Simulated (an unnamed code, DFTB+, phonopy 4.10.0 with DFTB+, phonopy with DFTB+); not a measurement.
# MoS2 (P-6m2): a ladder of cost for phonons, part 2 of 2

Aim: how near do cheap force models come to DFT for the phonons of MoS2 (P-6m2)?

unnamed code; DFT LDA, scalar-relativistic, plane waves, PAW (first level; the others are named where they enter).

So far, highest frequency (cm⁻¹): step 5 (reference phonons by linear response, LDA) 478; step 8 (from forces to phonons, DFTB+ GFN1-xTB) 436.

### 11. Displaced cells, DFTB+ GFN1-xTB (own cell)

Input file forces.py:

```python
import os
import numpy as np
from ase.io import read, write
from ase.units import Rydberg
from ase.calculators.dftb import Dftb
from glob import glob

def calculator(label):
    return Dftb(label=label, directory=label, kpts={'size': (3, 3, 2), 'gamma': True}, Hamiltonian_='xTB', Hamiltonian_Method='GFN1-xTB', Hamiltonian_SCCTolerance=1e-8, Hamiltonian_MaxSCCIterations=200, Hamiltonian_Filling='Fermi { Temperature [K] = 300 }', Hamiltonian_Mixer='Broyden { MixingParameter = 0.1 }')

forces = []
for name in sorted(glob('POSCAR-*')):
    atoms = read(name, format='vasp')
    atoms.calc = calculator(name.replace('POSCAR', 'disp'))
    forces.append(atoms.get_forces())
    print(name, 'energy', round(atoms.get_potential_energy(), 6), 'eV  largest force', round(float(abs(forces[-1]).max()), 5), 'eV/A', flush=True)
np.save('forces.npy', np.array(forces))
```

Input file POSCAR:

```
Mo S 
 1.0000000000000000
     3.2722880866623352    0.0000000000000000    0.0000000000000000
    -1.6361440183311677    2.8338846259845134    0.0000000000000000
     0.0000000000000000    0.0000000000000000   17.4064154999999978
 Mo  S  
   1   2
Direct
  0.0000000000000000  0.0000000000000000  0.0000000000000000
  0.3333333333333333  0.6666666666666666  0.0903080000000000
  0.3333333333333333  0.6666666666666666  0.9096919999999999
```

Input file displace.py:

```python
import phonopy
from phonopy.interface.calculator import read_crystal_structure, write_supercells_with_displacements
cell, info = read_crystal_structure('POSCAR', interface_mode='vasp')
ph = phonopy.Phonopy(cell, supercell_matrix=[4, 4, 1], primitive_matrix='P')
ph.generate_displacements(distance=0.03)
write_supercells_with_displacements('vasp', ph.supercell, ph.supercells_with_displacements)
ph.save('phonopy_disp.yaml')
print(len(ph.supercells_with_displacements), 'displaced supercells of', len(ph.supercell), 'atoms')
```

The run is started by

```bash
$ python displace.py
$ OMP_NUM_THREADS=2 python forces.py
```

The largest force components lie between 0.24 and 0.46 eV/Å.

### 12. Force constants by phonopy, DFTB+ GFN1-xTB (own cell)

Input file phonons.py:

```python
import numpy as np
import phonopy

ph = phonopy.load('phonopy_disp.yaml', produce_fc=False, is_nac=False)
f = np.load('forces.npy')
ph.forces = f - f.mean(axis=1, keepdims=True)
ph.produce_force_constants()
ph.symmetrize_force_constants()
ph.run_mesh([4, 4, 1], is_gamma_center=True)
m = ph.get_mesh_dict()
for q, w, x in zip(m['qpoints'], m['weights'], m['frequencies']):
    print('q', np.round(q, 4), 'weight', w, 'THz', np.round(x, 3))
ph.run_mesh([15, 15, 15], is_gamma_center=True)
ph.run_thermal_properties(temperatures=[100, 300], cutoff_frequency=0.05)
for t, F, S, C in zip(*ph.thermal_properties.thermal_properties):
    print(f'T {t:.0f} K  F {F:.3f} kJ/mol  S {S:.3f} J/K/mol  Cv {C:.3f} J/K/mol')
```

The run is started by

```bash
$ python phonons.py
```

Numbers from this step:

```
mean frequency                                                     : 236 cm⁻¹
Debye temperature (second moment)                                  : 470 K
logarithmic mean frequency                                         : 210.6 cm⁻¹
highest optical zone-centre mode (no LO-TO term)                   : 410.6 cm⁻¹
lowest optical zone-centre mode                                    : 242.2 cm⁻¹
lowest mode on the q mesh (acoustic ones at the zone centre apart) : 72.95 cm⁻¹
zero-point energy per atom                                         : 43.88 meV
heat capacity at 300 K                                             : 22.17 J/(mol atoms K)
vibrational entropy at 300 K                                       : 26.23 J/(mol atoms K)
```

No LO-TO term; unit eigenvectors of the mass-weighted matrix. Modes at Γ, with each element's share of the kinetic energy:

```csv
mode,frequency (cm⁻¹),Mo %,S %
1,0.0,60,40
2,0.0,60,40
3,0.0,60,40
4,242.2,0,100
5,242.2,0,100
6,308.1,40,60
7,308.1,40,60
8,322.9,0,100
9,410.6,40,60
```

Frequencies (cm⁻¹) at each irreducible wavevector; negative means imaginary. Frequencies by wavevector:

```csv
q (fractions),star,mode 1,mode 2,mode 3,mode 4,mode 5,mode 6,mode 7,mode 8,mode 9
0 0 0,1,0,0,0,242.2,242.2,308.1,308.1,322.9,410.6
0.25 0 0,6,72.95,84.84,136.9,240.5,268.4,272,309.3,336.9,364.6
-0.5 0 0,3,116.5,142.9,176.8,238.1,266.9,268.5,308.2,323.4,338.8
0.25 0.25 0,6,131.8,139.9,156.7,244.7,260.6,275.1,312.7,315.4,332.6
```

Phonopy, no LO-TO term. The phonon branches at the labelled points (cm⁻¹):

```csv
point,branch 1,branch 2,branch 3,branch 4,branch 5,branch 6,branch 7,branch 8,branch 9
Γ,0,0,0,242,242,308,308,323,411
halfway,73,85,137,240,268,272,309,337,365
M,116,143,177,238,267,268,308,323,339
halfway,130,150,164,245,264,266,313,314,334
K,134,160,160,252,259,265,300,319,328
halfway,89,100,145,241,266,273,311,336,352
Γ,0,0,0,242,242,308,308,323,411
halfway,0,0,0,242,242,308,308,323,411
A,0,0,0,242,242,308,308,323,411
halfway,73,85,137,240,268,272,309,337,365
L,116,143,177,238,267,268,308,323,339
halfway,130,150,164,245,264,266,313,314,334
H,134,160,160,252,259,265,300,319,328
halfway,89,100,145,241,266,273,311,336,352
A,0,0,0,242,242,308,308,323,411
jump to L,116,143,177,238,267,268,308,323,339
halfway,116,143,177,238,267,268,308,323,339
M,116,143,177,238,267,268,308,323,339
jump to H,134,160,160,252,259,265,300,319,328
halfway,134,160,160,252,259,265,300,319,328
K,134,160,160,252,259,265,300,319,328
```

The phonon density of states has structure finer than the step of the table below, so its rows give means over 10 cm⁻¹, whole bins alone (the curve runs from -10 to 433 cm⁻¹). Peaks (cm⁻¹: height): Mo 132.1: 0.0263, 159.9: 0.0297, 310.4: 0.0439, 335.4: 0.0222; S 157.2: 0.0142, 240.7: 0.102, 265.8: 0.107, 310.4: 0.0673, 335.4: 0.0783.

Phonopy on the run's constants, 19x19x5 mesh, Gaussian sigma 3.2 cm-1. The phonon density of states by wavenumber; means over each step; values in 1/cm⁻¹/cell:

```csv
wavenumber (cm⁻¹),Mo,S
0,6.4e-4,4.3e-4
10,0.00131,9.1e-4
20,0.00242,0.00171
30,0.00349,0.00251
40,0.00303,0.00221
50,0.00463,0.00340
60,0.00483,0.00348
70,0.00591,0.00431
80,0.00749,0.00528
90,0.00803,0.00559
100,0.0104,0.00714
110,0.0159,0.0102
120,0.0204,0.0125
130,0.0229,0.0110
140,0.0189,0.00887
150,0.0182,0.00862
160,0.0262,0.0120
170,0.0149,0.00526
180,0.00364,0.00117
190,9.8e-6,2.8e-6
200,0,0
210,0,0
220,0,1.0e-6
230,1.3e-6,0.00448
240,7.5e-5,0.0732
250,2.0e-4,0.0309
260,0.00122,0.0581
270,0.00291,0.0903
280,0.00185,0.0268
290,0.00125,0.00456
300,0.00554,0.0103
310,0.0340,0.0526
320,0.0159,0.0275
330,0.0146,0.0463
340,0.0145,0.0462
350,0.00301,0.00498
360,0.00241,0.00355
370,0.00244,0.00359
380,0.00208,0.00306
390,0.00185,0.00273
400,0.00177,0.00261
410,9.3e-4,0.00139
420,3.3e-5,4.9e-5
```

Harmonic thermodynamic functions per atom, summed over the density of states scaled to three modes an atom; melting is ignored. Thermodynamic functions:

```csv
T (K),F_vib (meV/atom),S (J/mol-atom/K),C_V (J/mol-atom/K)
0,43.88,0,0
50,43.49,2.13,3.902
100,41.19,7.031,11.06
200,28.2,17.76,19.36
300,5.2,26.23,22.17
400,-25.51,32.79,23.32
500,-62.32,38.06,23.88
600,-104.1,42.44,24.2
700,-150.1,46.19,24.39
800,-199.7,49.45,24.52
900,-252.5,52.35,24.61
1000,-308.1,54.95,24.67
```

The highest mode goes from 478 cm⁻¹ in the first level to 411 cm⁻¹, in a cell 10.4 % larger, which alone would push it that way.

### 13. Side by side: unnamed-code LDA and DFTB+ GFN1-xTB (own cell)

Modes are paired by rank here, not by symmetry.

Worked out from the results:

| Item | Value |
| --- | --- |
| root-mean-square difference | 67.6 cm⁻¹ |
| largest difference | 93.67 cm⁻¹ |

The 12 of 33 modes that differ most. Frequencies side by side:

```csv
q (reciprocal lattice),mode,unnamed-code LDA (cm⁻¹),DFTB+ GFN1-xTB (own cell) (cm⁻¹)
0 0 0,6,392.4,308.1
0 0 0,7,392.4,308.1
0 0 0,8,411.8,322.9
0 0.25 0,6,365.7,272
0 0.25 0,7,384.7,309.3
0 0.25 0,8,417.9,336.9
0 -0.5 0,6,358.6,268.5
0 -0.5 0,9,416.6,338.8
0.25 0.25 0,4,326.2,244.7
0.25 0.25 0,5,338.9,260.6
0.25 0.25 0,8,391.4,315.4
0.25 0.25 0,9,408.3,332.6
```

Differences on the mesh leave out the acoustic modes at Γ and count each listed wavevector once.

The largest difference on the solved modes is 93.7 cm⁻¹, 20 % of the first level's highest frequency, between 366 and 272 cm⁻¹ as paired by rank.

### 14. Atoms to rest in the given cell, DFTB+ GFN2-xTB

This step: GFN2-xTB tight binding, periodic (DFTB+ 25.1).

Input file relax.py:

```python
import os
import numpy as np
from ase.io import read, write
from ase.units import Rydberg
from ase.calculators.dftb import Dftb
from ase.constraints import FixSymmetry
from ase.optimize import BFGS

def calculator(label):
    return Dftb(label=label, directory=label, kpts={'size': (9, 9, 2), 'gamma': True}, Hamiltonian_='xTB', Hamiltonian_Method='GFN2-xTB', Hamiltonian_SCCTolerance=1e-8, Hamiltonian_MaxSCCIterations=200, Hamiltonian_Filling='Fermi { Temperature [K] = 300 }', Hamiltonian_Mixer='Broyden { MixingParameter = 0.1 }')

atoms = read('POSCAR')
atoms.set_constraint(FixSymmetry(atoms))
atoms.calc = calculator('relax')
opt = BFGS(atoms, trajectory='relax.traj')
if not opt.run(fmax=0.002, steps=60):
    raise RuntimeError('relaxation not converged')
print('cell', atoms.cell.cellpar().round(4), 'volume per atom', round(atoms.get_volume() / len(atoms), 4))
atoms.set_constraint()
if not os.environ.get('OMPI_COMM_WORLD_RANK', '0').strip('0'):
    write('POSCAR_relaxed', atoms, format='vasp', direct=True, parallel=False)
```

Input file POSCAR:

```
Mo S 
 1.0000000000000000
     3.1199955583101540   -0.0000000000288675    0.0000000000000000
    -1.5599977791300770    2.7019954132056401    0.0000000000000000
     0.0000000000000000    0.0000000000000000   17.3388574198999983
 Mo  S  
   1   2
Direct
  0.0000000000000000 -0.0000000000000000  0.0000000000000000
  0.3333333333333333  0.6666666666666666  0.0895569628000000
  0.3333333333333333  0.6666666666666666  0.9104430372000003
```

The run is started by

```bash
$ OMP_NUM_THREADS=2 python relax.py
```

Step by step:

```csv
step,energy less that of the first step (eV),largest force (eV/Å)
1,0.0000,0.8445
2,-0.0219,0.6569
3,-0.0653,0.1077
4,-0.0684,0.0038
5,-0.0685,0.0001
```

The atoms that moved most (Å):

```csv
atom,dx,dy,dz,length
S3,0.000,0.000,-0.063,0.063
S2,0.000,0.000,0.063,0.063
```

Final coordinates:

```xyz
3
Lattice="3.1200 0.0000 0.0000 -1.5600 2.7020 0.0000 0.0000 0.0000 17.3389" Properties=species:S:1:pos:R:3
Mo    0.0000    0.0000    0.0000
S     0.0000    1.8013    1.6157
S     0.0000    1.8013   15.7231
```

Numbers from this step:

```
volume per atom : 48.72 Å³
```

The free energy falls by 22.8 meV an atom, and the optimiser's largest gradient ends at 5.1e-5 eV/Å.

### 15. Forces on displaced supercells, DFTB+ GFN2-xTB

Edit forces.py of step 11 so:

```diff
@@ -8,3 +8,3 @@
 def calculator(label):
-    return Dftb(label=label, directory=label, kpts={'size': (3, 3, 2), 'gamma': True}, Hamiltonian_='xTB', Hamiltonian_Method='GFN1-xTB', Hamiltonian_SCCTolerance=1e-8, Hamiltonian_MaxSCCIterations=200, Hamiltonian_Filling='Fermi { Temperature [K] = 300 }', Hamiltonian_Mixer='Broyden { MixingParameter = 0.1 }')
+    return Dftb(label=label, directory=label, kpts={'size': (3, 3, 2), 'gamma': True}, Hamiltonian_='xTB', Hamiltonian_Method='GFN2-xTB', Hamiltonian_SCCTolerance=1e-8, Hamiltonian_MaxSCCIterations=200, Hamiltonian_Filling='Fermi { Temperature [K] = 300 }', Hamiltonian_Mixer='Broyden { MixingParameter = 0.1 }')
```

Input file POSCAR:

```
Mo S 
 1.0000000000000000
     3.1199955715391310    0.0000000000000000    0.0000000000000000
    -1.5599977857695655    2.7019954246478362    0.0000000000000000
     0.0000000000000000    0.0000000000000000   17.3388573999999949
 Mo  S  
   1   2
Direct
  0.0000000000000000  0.0000000000000000  0.0000000000000000
  0.3333333333333333  0.6666666666666666  0.0931853000000000
  0.3333333333333333  0.6666666666666666  0.9068146999999999
```

displace.py is that of step 11.

The run is started by

```bash
$ python displace.py
$ OMP_NUM_THREADS=2 python forces.py
```

The largest force components lie between 0.15 and 0.52 eV/Å.

### 16. Force constants by phonopy, DFTB+ GFN2-xTB

phonons.py is that of step 12.

The run is started by

```bash
$ python phonons.py
```

Numbers from this step:

```
mean frequency                                                     : 245.6 cm⁻¹
Debye temperature (second moment)                                  : 488 K
logarithmic mean frequency                                         : 220.1 cm⁻¹
highest optical zone-centre mode (no LO-TO term)                   : 408.5 cm⁻¹
lowest optical zone-centre mode                                    : 240.9 cm⁻¹
lowest mode on the q mesh (acoustic ones at the zone centre apart) : 80.57 cm⁻¹
zero-point energy per atom                                         : 45.68 meV
heat capacity at 300 K                                             : 21.97 J/(mol atoms K)
vibrational entropy at 300 K                                       : 25.21 J/(mol atoms K)
```

No LO-TO term; unit eigenvectors of the mass-weighted matrix. Modes at Γ, with each element's share of the kinetic energy:

```csv
mode,frequency (cm⁻¹),Mo %,S %
1,0.0,60,40
2,0.0,60,40
3,0.0,60,40
4,240.9,0,100
5,240.9,0,100
6,275.6,40,60
7,275.6,40,60
8,319.4,0,100
9,408.5,40,60
```

Frequencies (cm⁻¹) at each irreducible wavevector; negative means imaginary. Frequencies by wavevector:

```csv
q (fractions),star,mode 1,mode 2,mode 3,mode 4,mode 5,mode 6,mode 7,mode 8,mode 9
0 0 0,1,0,0,0,240.9,240.9,275.6,275.6,319.4,408.5
0.25 0 0,6,80.57,97.09,143.4,242,277.2,283.2,313.5,342,375.1
-0.5 0 0,3,122.7,155.4,165.2,241.7,286.4,294.4,324.9,339.3,353.3
0.25 0.25 0,6,138.3,145.8,169.5,260.7,279,284.7,331.6,336.3,346.5
```

The highest mode goes from 478 cm⁻¹ in the first level to 408 cm⁻¹ in the same cell, which was relaxed with LDA and not with GFN2-xTB.

### 17. The two compared: unnamed-code LDA and DFTB+ GFN2-xTB

Worked out from the results:

| Quantity | Value |
| --- | --- |
| root-mean-square difference | 62.69 cm⁻¹ |
| largest difference | 116.8 cm⁻¹ |

The 12 of 33 modes that differ most. Frequencies side by side:

```csv
q (reciprocal lattice),mode,unnamed-code LDA (cm⁻¹),DFTB+ GFN2-xTB (cm⁻¹)
0 0 0,6,392.4,275.6
0 0 0,7,392.4,275.6
0 0 0,8,411.8,319.4
0 0 0,9,477.8,408.5
0 0.25 0,6,365.7,283.2
0 0.25 0,7,384.7,313.5
0 0.25 0,8,417.9,342
0 -0.5 0,3,239,165.2
0 -0.5 0,4,311.5,241.7
0 -0.5 0,6,358.6,294.4
0.25 0.25 0,4,326.2,260.7
0.25 0.25 0,6,348.8,284.7
```

Differences on the mesh leave out the acoustic modes at Γ and count each listed wavevector once.

The largest difference on the solved modes is 116.8 cm⁻¹, 24 % of the first level's highest frequency, between 392 and 276 cm⁻¹ as paired by rank.

### 18. All levels side by side

Results are set side by side.

The reference's highest value is that of its solved modes. Ladder, by row:

```csv
level,volume (Å³/atom),highest (cm⁻¹),mean of the real modes (cm⁻¹),"deepest imaginary point, path included (cm⁻¹; 0: none)",zero-point energy (eV/cell),CPU time (s)
unnamed-code LDA,48.72,477.8,298.6,0,0.1665,526.3
DFTB+ GFN1-xTB,48.72,435.8,257.5,0,0.1437,-
DFTB+ GFN1-xTB (own cell),53.8,410.6,236,0,0.1316,-
DFTB+ GFN2-xTB,48.72,408.5,245.6,0,0.1369,-
```

The highest mode spans 408.5 to 477.8 cm⁻¹ over the rows.

### 19. Summary of results

| Property | Result |
| --- | --- |
| space group after relaxation | P-6m2 |
| volume per atom | 48.7 Å³ |
| gap on the k-mesh | 1.86 eV |
| highest optical zone-centre mode (no LO-TO term) (first level) | 477.8 cm⁻¹ |
| lowest mode on the q mesh (acoustic ones at the zone centre apart) (first level) | 88.9 cm⁻¹ |
| zero-point energy per atom (first level) | 55.5 meV |
| heat capacity at 300 K (first level) | 20.8 J/(mol atoms K) |
| highest frequency, unnamed-code LDA | 477.8 cm⁻¹ |
| highest frequency, DFTB+ GFN1-xTB | 435.8 cm⁻¹ |
| highest frequency, DFTB+ GFN1-xTB (own cell) | 410.6 cm⁻¹ |
| highest frequency, DFTB+ GFN2-xTB | 408.5 cm⁻¹ |

**Reading.** In the first level's cell, DFTB+ GFN1-xTB misses unnamed-code LDA by 9.6 %, and DFTB+ GFN2-xTB, the farthest, misses it by 13 % of its highest frequency (root mean square). Each in its own relaxed cell, DFTB+ GFN1-xTB misses unnamed-code LDA by 14 % of its highest frequency (root mean square). With unnamed-code LDA, MoS2 is stable on the wavevectors solved, and its spectrum reaches 478 cm⁻¹. Where modes are paired by rank, a crossing of modes can hide larger changes than these shares show. No LO-TO term was added to the displaced-cell results, so polar modes near Γ lack their splitting. Fitted and semiempirical models are trusted only near the systems that they were fitted to. These are harmonic frequencies at zero temperature: anharmonic shifts and linewidths and thermal expansion are left out. The structure comes from a database and need not be the phase that is stable at ambient conditions.

[Host names and launcher messages were left out of these logs when they were recorded.]

[Logs are printed without paths, hosts, clocks, repeated set-up lines and the standing remarks that a program may print on its own settings, such as how far it seeks lower states.]

[Hosts, paths, dates, database ids (printed as entryN), source tags and the programs' standing remarks are cut or masked in the printed files.]
